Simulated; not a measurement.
# Collinear magnetic orders of VN2, part 2 of 2

A self-consistent run ends on one state, which hangs on the start. Several orders of VN2 are therefore started and their energies compared.

Plane-wave spin-polarised DFT; first run at PBEsol with U = 1.92 eV on V d; each input names its own settings.

So far, largest site moment (μB): step 2 (order 1, typed as ferro ++) 0.590; step 3 (order 2, typed as antiferro +−) 0.590.

## 4. Run 3 (antiferro q=(0,0,1/2) +−+−)

Level of this step: PBEsol with U = 1.92 eV on V d; plane-wave spin-polarised DFT, collinear, default PAW files, self-consistent single point.

Wavevectors q are in fractions of the reciprocal vectors of the first cell as typed.

To compare like with like, the orbital state of the lowest run so far is carried over.

This order needs a doubled cell of 12 atoms.

File input.yaml:

```yaml
crystal:
  lattice:
    - [-2.15075, 2.15075, 2.49135]
    - [2.15075, -2.15075, 2.49135]
    - [4.3015, 4.3015, -4.9827]
  atoms:
    - { symbol: V, position: [0.25, 0.25, 0.0], spin: 2.0 }
    - { symbol: V, position: [0.25, 0.25, 0.5], spin: -2.0 }
    - { symbol: V, position: [0.75, 0.75, 0.0], spin: 2.0 }
    - { symbol: V, position: [0.75, 0.75, 0.5], spin: -2.0 }
    - { symbol: "N", position: [0.1151, 0.6151, 0.3651] }
    - { symbol: "N", position: [0.1151, 0.6151, 0.8651] }
    - { symbol: "N", position: [0.6151, 0.8849, 0.25] }
    - { symbol: "N", position: [0.6151, 0.8849, 0.75] }
    - { symbol: "N", position: [0.8849, 0.3849, 0.1349] }
    - { symbol: "N", position: [0.8849, 0.3849, 0.6349] }
    - { symbol: "N", position: [0.3849, 0.1151, 0.25] }
    - { symbol: "N", position: [0.3849, 0.1151, 0.75] }
magnetization:
  spin_polarized: true
kpoints:
  mp_grid: { grid: [10, 10, 5] }
hamiltonian:
  xc: pbesol
  hubbard:
    occupation_matrices:
      a0_more:
        matrix:
          - [0.8182, 0.0, 0.0, 0.0, 0.0]
          - [0.0, 0.3168, 0.0, 0.0, 0.0]
          - [0.0, 0.0, 0.3168, 0.0, 0.0]
          - [0.0, 0.0, 0.0, 0.4165, 0.0]
          - [0.0, 0.0, 0.0, 0.0, 0.296]
      a0_less:
        matrix:
          - [0.2983, 0.0, 0.0, 0.0, 0.0]
          - [0.0, 0.2866, 0.0, 0.0, 0.0]
          - [0.0, 0.0, 0.2866, 0.0, 0.0]
          - [0.0, 0.0, 0.0, 0.3258, 0.0]
          - [0.0, 0.0, 0.0, 0.0, 0.2477]
      a1_more:
        matrix:
          - [0.8182, 0.0, 0.0, 0.0, 0.0]
          - [0.0, 0.3168, 0.0, 0.0, 0.0]
          - [0.0, 0.0, 0.3168, 0.0, 0.0]
          - [0.0, 0.0, 0.0, 0.4165, 0.0]
          - [0.0, 0.0, 0.0, 0.0, 0.296]
      a1_less:
        matrix:
          - [0.2983, 0.0, 0.0, 0.0, 0.0]
          - [0.0, 0.2866, 0.0, 0.0, 0.0]
          - [0.0, 0.0, 0.2866, 0.0, 0.0]
          - [0.0, 0.0, 0.0, 0.3258, 0.0]
          - [0.0, 0.0, 0.0, 0.0, 0.2477]
    sites:
      - { site: 0, l: d, u_eff: 1.92, starting_ns: [{ spin: up, occupation_matrix: a0_more }, { spin: down, occupation_matrix: a0_less }] }
      - { site: 1, l: d, u_eff: 1.92, starting_ns: [{ spin: up, occupation_matrix: a0_less }, { spin: down, occupation_matrix: a0_more }] }
      - { site: 2, l: d, u_eff: 1.92, starting_ns: [{ spin: up, occupation_matrix: a1_more }, { spin: down, occupation_matrix: a1_less }] }
      - { site: 3, l: d, u_eff: 1.92, starting_ns: [{ spin: up, occupation_matrix: a1_less }, { spin: down, occupation_matrix: a1_more }] }
    projectors: ortho-atomic
scf:
  occupations: { method: fermi_dirac, width: 0.02 }
  lower_state_search: "off"
checkpoint:
  write: ground.run
  compress: false
  write_wavefunctions: false
  write_every: 100000
```

Started as:

```sh
$ dft run input.yaml --threads 4 --pin off --max-ram 8192MiB --backend cpu --events-out ev --progress --plain --runs-dir out
```

Numbers of over 12 decimals in the logs are rounded to 6 here.

The program printed:

```text
[...]
Crystal: 12 atoms, lattice volume = 92.194 Å³
Basis set: ecut = 420 eV, 1799 PW (Γ)
Bands: 62, of which v1, the nominal top of the filled ones, is band 46 counted from 1 (45 counted from 0)
Symmetry: 8 space group operations
[...]
k-points: 93 of 500
[...]
Starting moments: Σ|m| = 8 μB on 4 of 12 sites
[...]
Free energy (F): -14566.919510 eV
[...]
Internal energy: -14566.916339 eV  (E = F + TS)
E sigma→0 (E₀):  -14566.917925 eV
Entropy (-TS):   -0.003171 eV (-0.264 meV/atom)
Fermi energy:    17.271866 eV
[...]
--- Specified on-site occupations, and those of the state reported ---
  electrons in the specified blocks: 14.4372 specified, 14.5013 found
[...]
Occupation matrices written to <dir>
[key lines of the parts left out:]
SCF converged after 23 iterations
Magnetization: 0.0000 μB (46.0000 up, 46.0000 down)
```

Elapsed: 26 s, on 4 threads of Arm Neoverse V1, shared host; peak memory 1.1 GiB; 1.7 min of CPU time.

The site moment vanishes on all atoms.

The program warns that the typed orbital occupations were not kept in this run.

The run ends non-magnetic by the rule used here (no moment over 0.15 μB; the largest is 0.000), 19.2 meV an atom above the first run in free energy.

## 5. Order 4, typed as antiferro q=(1/2,1/2,1/2) +−−+

The density is converged from the given moments; the state reached depends on that start.

To compare like with like, the orbital state of the lowest run so far is carried over.

The cell is doubled to 12 atoms to hold this order.

This run holds the same structure in another cell (a 3.932 → 7.863 Å, b 3.932 → 4.983 Å, c 7.863 → 4.301 Å, α 113.7 → 90.0°, β 113.7 → 56.8°, γ 101.4 → 50.7°).

File input.yaml:

```yaml
crystal:
  lattice:
    - [-4.3015, 4.3015, 4.9827]
    - [0.0, 0.0, 4.9827]
    - [0.0, 4.3015, 0.0]
  atoms:
    - { symbol: V, position: [0.0, 0.25, 0.0], spin: 2.0 }
    - { symbol: V, position: [0.5, 0.25, 0.0], spin: -2.0 }
    - { symbol: V, position: [0.0, 0.75, 0.0], spin: -2.0 }
    - { symbol: V, position: [0.5, 0.75, 0.0], spin: 2.0 }
    - { symbol: "N", position: [0.3849, 0.6151, 0.7302] }
    - { symbol: "N", position: [0.8849, 0.6151, 0.7302] }
    - { symbol: "N", position: [0.6151, 0.8849, 0.5] }
    - { symbol: "N", position: [0.1151, 0.8849, 0.5] }
    - { symbol: "N", position: [0.1151, 0.3849, 0.2698] }
    - { symbol: "N", position: [0.6151, 0.3849, 0.2698] }
    - { symbol: "N", position: [0.8849, 0.1151, 0.5] }
    - { symbol: "N", position: [0.3849, 0.1151, 0.5] }
magnetization:
  spin_polarized: true
kpoints:
  mp_grid: { grid: [5, 10, 10] }
hamiltonian:
  xc: pbesol
  hubbard:
    occupation_matrices:
      a0_more:
        matrix:
          - [0.8182, 0.0, 0.0, 0.0, 0.0]
          - [0.0, 0.3168, 0.0, 0.0, 0.0]
          - [0.0, 0.0, 0.3168, 0.0, 0.0]
          - [0.0, 0.0, 0.0, 0.4165, 0.0]
          - [0.0, 0.0, 0.0, 0.0, 0.296]
      a0_less:
        matrix:
          - [0.2983, 0.0, 0.0, 0.0, 0.0]
          - [0.0, 0.2866, 0.0, 0.0, 0.0]
          - [0.0, 0.0, 0.2866, 0.0, 0.0]
          - [0.0, 0.0, 0.0, 0.3258, 0.0]
          - [0.0, 0.0, 0.0, 0.0, 0.2477]
      a1_more:
        matrix:
          - [0.8182, 0.0, 0.0, 0.0, 0.0]
          - [0.0, 0.3168, 0.0, 0.0, 0.0]
          - [0.0, 0.0, 0.3168, 0.0, 0.0]
          - [0.0, 0.0, 0.0, 0.4165, 0.0]
          - [0.0, 0.0, 0.0, 0.0, 0.296]
      a1_less:
        matrix:
          - [0.2983, 0.0, 0.0, 0.0, 0.0]
          - [0.0, 0.2866, 0.0, 0.0, 0.0]
          - [0.0, 0.0, 0.2866, 0.0, 0.0]
          - [0.0, 0.0, 0.0, 0.3258, 0.0]
          - [0.0, 0.0, 0.0, 0.0, 0.2477]
    sites:
      - { site: 0, l: d, u_eff: 1.92, starting_ns: [{ spin: up, occupation_matrix: a0_more }, { spin: down, occupation_matrix: a0_less }] }
      - { site: 1, l: d, u_eff: 1.92, starting_ns: [{ spin: up, occupation_matrix: a0_less }, { spin: down, occupation_matrix: a0_more }] }
      - { site: 2, l: d, u_eff: 1.92, starting_ns: [{ spin: up, occupation_matrix: a1_less }, { spin: down, occupation_matrix: a1_more }] }
      - { site: 3, l: d, u_eff: 1.92, starting_ns: [{ spin: up, occupation_matrix: a1_more }, { spin: down, occupation_matrix: a1_less }] }
    projectors: ortho-atomic
scf:
  occupations: { method: fermi_dirac, width: 0.02 }
  lower_state_search: "off"
checkpoint:
  write: ground.run
  compress: false
  write_wavefunctions: false
  write_every: 100000
```

The program printed:

```text
[...]
Crystal: 12 atoms, lattice volume = 92.194 Å³
Basis set: ecut = 420 eV, 1737 PW (Γ)
Bands: 62, of which v1, the nominal top of the filled ones, is band 46 counted from 1 (45 counted from 0)
Symmetry: 16 space group operations
[...]
k-points: 63 of 500
[...]
Starting moments: Σ|m| = 8 μB on 4 of 12 sites
[...]
Free energy (F): -14567.098222 eV
[...]
Internal energy: -14567.097588 eV  (E = F + TS)
E sigma→0 (E₀):  -14567.097905 eV
Entropy (-TS):   -0.000633 eV (-0.053 meV/atom)
Fermi energy:    17.074728 eV
[...]
--- Specified on-site occupations, and those of the state reported ---
  electrons in the specified blocks: 14.4372 specified, 14.4329 found
[...]
Occupation matrices written to <dir>
[key lines of the parts left out:]
SCF converged after 15 iterations
Magnetization: 0.0000 μB (46.0000 up, 46.0000 down)
```

Elapsed: 13 s, on 4 threads; peak memory 0.9 GiB.

The run ends antiferromagnetic, with moments up to 0.627 μB, 4.26 meV an atom above the first run in free energy.

## 6. Order 5, typed as antiferro q=(0,0,1/2) +−−+

To compare like with like, the orbital state of the lowest run so far is carried over.

The cell is doubled to 12 atoms to hold this order.

input.yaml, the sections that differ from step 5:

```yaml
crystal:
  lattice:
    - [-2.15075, 2.15075, 2.49135]
    - [2.15075, -2.15075, 2.49135]
    - [4.3015, 4.3015, -4.9827]
  atoms:
    - { symbol: V, position: [0.25, 0.25, 0.0], spin: 2.0 }
    - { symbol: V, position: [0.25, 0.25, 0.5], spin: -2.0 }
    - { symbol: V, position: [0.75, 0.75, 0.0], spin: -2.0 }
    - { symbol: V, position: [0.75, 0.75, 0.5], spin: 2.0 }
    - { symbol: "N", position: [0.1151, 0.6151, 0.3651] }
    - { symbol: "N", position: [0.1151, 0.6151, 0.8651] }
    - { symbol: "N", position: [0.6151, 0.8849, 0.25] }
    - { symbol: "N", position: [0.6151, 0.8849, 0.75] }
    - { symbol: "N", position: [0.8849, 0.3849, 0.1349] }
    - { symbol: "N", position: [0.8849, 0.3849, 0.6349] }
    - { symbol: "N", position: [0.3849, 0.1151, 0.25] }
    - { symbol: "N", position: [0.3849, 0.1151, 0.75] }
kpoints:
  mp_grid: { grid: [10, 10, 5] }
# magnetization, hamiltonian, scf, checkpoint: as in step 5
```

The program printed:

```text
[...]
Crystal: 12 atoms, lattice volume = 92.194 Å³
Basis set: ecut = 420 eV, 1799 PW (Γ)
Bands: 62, of which v1, the nominal top of the filled ones, is band 46 counted from 1 (45 counted from 0)
Symmetry: 8 space group operations
[...]
k-points: 93 of 500
[...]
Starting moments: Σ|m| = 8 μB on 4 of 12 sites
[...]
Free energy (F): -14567.102984 eV
[...]
Internal energy: -14567.102644 eV  (E = F + TS)
E sigma→0 (E₀):  -14567.102814 eV
Entropy (-TS):   -0.000341 eV (-0.028 meV/atom)
Fermi energy:    16.999021 eV
[...]
--- Specified on-site occupations, and those of the state reported ---
  electrons in the specified blocks: 14.4372 specified, 14.4393 found
[...]
Occupation matrices written to <dir>
[key lines of the parts left out:]
SCF converged after 16 iterations
Magnetization: 0.0000 μB (46.0000 up, 46.0000 down)
```

Elapsed: 19 s, on 4 threads; peak memory 1.1 GiB.

The run ends antiferromagnetic, with moments up to 0.559 μB, 3.86 meV an atom above the first run in free energy.

## 7. Start 6: antiferro q=(1/2,1/2,1/2) +−+−

The shells start from the occupation matrices of the lowest run so far, in the hope that the orders share one orbital state.

The cell is doubled to 12 atoms to hold this order.

File input.yaml:

```yaml
crystal:
  lattice:
    - [-4.3015, 4.3015, 4.9827]
    - [0.0, 0.0, 4.9827]
    - [0.0, 4.3015, 0.0]
  atoms:
    - { symbol: V, position: [0.0, 0.25, 0.0], spin: 2.0 }
    - { symbol: V, position: [0.5, 0.25, 0.0], spin: -2.0 }
    - { symbol: V, position: [0.0, 0.75, 0.0], spin: 2.0 }
    - { symbol: V, position: [0.5, 0.75, 0.0], spin: -2.0 }
    - { symbol: "N", position: [0.3849, 0.6151, 0.7302] }
    - { symbol: "N", position: [0.8849, 0.6151, 0.7302] }
    - { symbol: "N", position: [0.6151, 0.8849, 0.5] }
    - { symbol: "N", position: [0.1151, 0.8849, 0.5] }
    - { symbol: "N", position: [0.1151, 0.3849, 0.2698] }
    - { symbol: "N", position: [0.6151, 0.3849, 0.2698] }
    - { symbol: "N", position: [0.8849, 0.1151, 0.5] }
    - { symbol: "N", position: [0.3849, 0.1151, 0.5] }
magnetization:
  spin_polarized: true
kpoints:
  mp_grid: { grid: [5, 10, 10] }
hamiltonian:
  xc: pbesol
  hubbard:
    occupation_matrices:
      a0_more:
        matrix:
          - [0.8182, 0.0, 0.0, 0.0, 0.0]
          - [0.0, 0.3168, 0.0, 0.0, 0.0]
          - [0.0, 0.0, 0.3168, 0.0, 0.0]
          - [0.0, 0.0, 0.0, 0.4165, 0.0]
          - [0.0, 0.0, 0.0, 0.0, 0.296]
      a0_less:
        matrix:
          - [0.2983, 0.0, 0.0, 0.0, 0.0]
          - [0.0, 0.2866, 0.0, 0.0, 0.0]
          - [0.0, 0.0, 0.2866, 0.0, 0.0]
          - [0.0, 0.0, 0.0, 0.3258, 0.0]
          - [0.0, 0.0, 0.0, 0.0, 0.2477]
      a1_more:
        matrix:
          - [0.8182, 0.0, 0.0, 0.0, 0.0]
          - [0.0, 0.3168, 0.0, 0.0, 0.0]
          - [0.0, 0.0, 0.3168, 0.0, 0.0]
          - [0.0, 0.0, 0.0, 0.4165, 0.0]
          - [0.0, 0.0, 0.0, 0.0, 0.296]
      a1_less:
        matrix:
          - [0.2983, 0.0, 0.0, 0.0, 0.0]
          - [0.0, 0.2866, 0.0, 0.0, 0.0]
          - [0.0, 0.0, 0.2866, 0.0, 0.0]
          - [0.0, 0.0, 0.0, 0.3258, 0.0]
          - [0.0, 0.0, 0.0, 0.0, 0.2477]
    sites:
      - { site: 0, l: d, u_eff: 1.92, starting_ns: [{ spin: up, occupation_matrix: a0_more }, { spin: down, occupation_matrix: a0_less }] }
      - { site: 1, l: d, u_eff: 1.92, starting_ns: [{ spin: up, occupation_matrix: a0_less }, { spin: down, occupation_matrix: a0_more }] }
      - { site: 2, l: d, u_eff: 1.92, starting_ns: [{ spin: up, occupation_matrix: a1_more }, { spin: down, occupation_matrix: a1_less }] }
      - { site: 3, l: d, u_eff: 1.92, starting_ns: [{ spin: up, occupation_matrix: a1_less }, { spin: down, occupation_matrix: a1_more }] }
    projectors: ortho-atomic
scf:
  occupations: { method: fermi_dirac, width: 0.02 }
  lower_state_search: "off"
checkpoint:
  write: ground.run
  compress: false
  write_wavefunctions: false
  write_every: 100000
```

The program printed:

```text
[...]
Crystal: 12 atoms, lattice volume = 92.194 Å³
Basis set: ecut = 420 eV, 1737 PW (Γ)
Bands: 62, of which v1, the nominal top of the filled ones, is band 46 counted from 1 (45 counted from 0)
Symmetry: 16 space group operations
[...]
k-points: 63 of 500
[...]
Starting moments: Σ|m| = 8 μB on 4 of 12 sites
[...]
Free energy (F): -14566.919508 eV
[...]
Internal energy: -14566.916337 eV  (E = F + TS)
E sigma→0 (E₀):  -14566.917922 eV
Entropy (-TS):   -0.003171 eV (-0.264 meV/atom)
Fermi energy:    17.271864 eV
[...]
--- Specified on-site occupations, and those of the state reported ---
  electrons in the specified blocks: 14.4372 specified, 14.5013 found
[...]
Occupation matrices written to <dir>
[key lines of the parts left out:]
SCF converged after 20 iterations
Magnetization: 0.0000 μB (46.0000 up, 46.0000 down)
```

Run time: 16 s. Hardware: 4 threads; peak memory 0.89 GiB.

The program warns that the typed orbital occupations were not kept in this run.

The run ends non-magnetic by the rule used here (no moment over 0.15 μB; the largest is 0.000), 19.2 meV an atom above the first run in free energy.

## 8. The states side by side

Lowest of the starts tried; no proof of the ground state; «order kept» is no where a typed moment turned over or fell under 0.15 μB. Ranking, by row:

```
                   typed order        final state  order kept  energy over the lowest (meV an atom)  energy (meV a magnetic atom)  largest moment (μB)  net moment (μB a cell)  atoms
                      ferro ++  antiferromagnetic          no                                     0                             0                 0.59                       0      6
                  antiferro +-  antiferromagnetic         yes                                     0                             0                 0.59                       0      6
    antiferro q=(0,0,1/2) +--+  antiferromagnetic         yes                                 3.863                         11.59                0.559                       0     12
antiferro q=(1/2,1/2,1/2) +--+  antiferromagnetic         yes                                  4.26                         12.78                0.627                       0     12
    antiferro q=(0,0,1/2) +-+-       non-magnetic          no                                 19.15                         57.46                    0                       0     12
antiferro q=(1/2,1/2,1/2) +-+-       non-magnetic          no                                 19.15                         57.46                    0                       0     12
```

## 9. Results

```
lowest state found                : antiferromagnetic (typed ferro ++)
largest site moment in that state : 0.590 μB
net moment a cell in that state   : 0 μB
next state                        : antiferromagnetic, 11.6 meV a magnetic atom higher
```

What this shows: Of the runs that finished, the antiferromagnetic state from the start «ferro ++» lies lowest, with moments up to 0.590 μB, 12 meV a magnetic atom below the next, another antiferromagnetic state. 3 of 6 starts lost or turned typed moments, so their energies belong to the state reached, not the one typed. Some runs did not keep the orbital occupations they were started from; how far that moves their energies was not tested.

To bear in mind: Only the starts of this study were tried, which is no proof of the ground state: further patterns and wavevectors are not in the ranking. The cell is a database entry; whether it is the phase that this substance takes at low temperature was not checked, so the results belong to this structure alone.

[Logs and program files are shortened in this print: banners, set-up blocks, solver, clock and traceback lines can be left out without a mark of their own.]

[Logs are printed without paths, hosts, clocks, repeated set-up lines and the standing remarks that a program may print on its own settings, such as how far it seeks lower states.]

[Hosts, paths, dates, database ids (printed as entryN), source tags and the programs' standing remarks are cut or masked in the printed files.]

[Where a cell is said to come from a database of computed structures, the database is the Materials Project.]
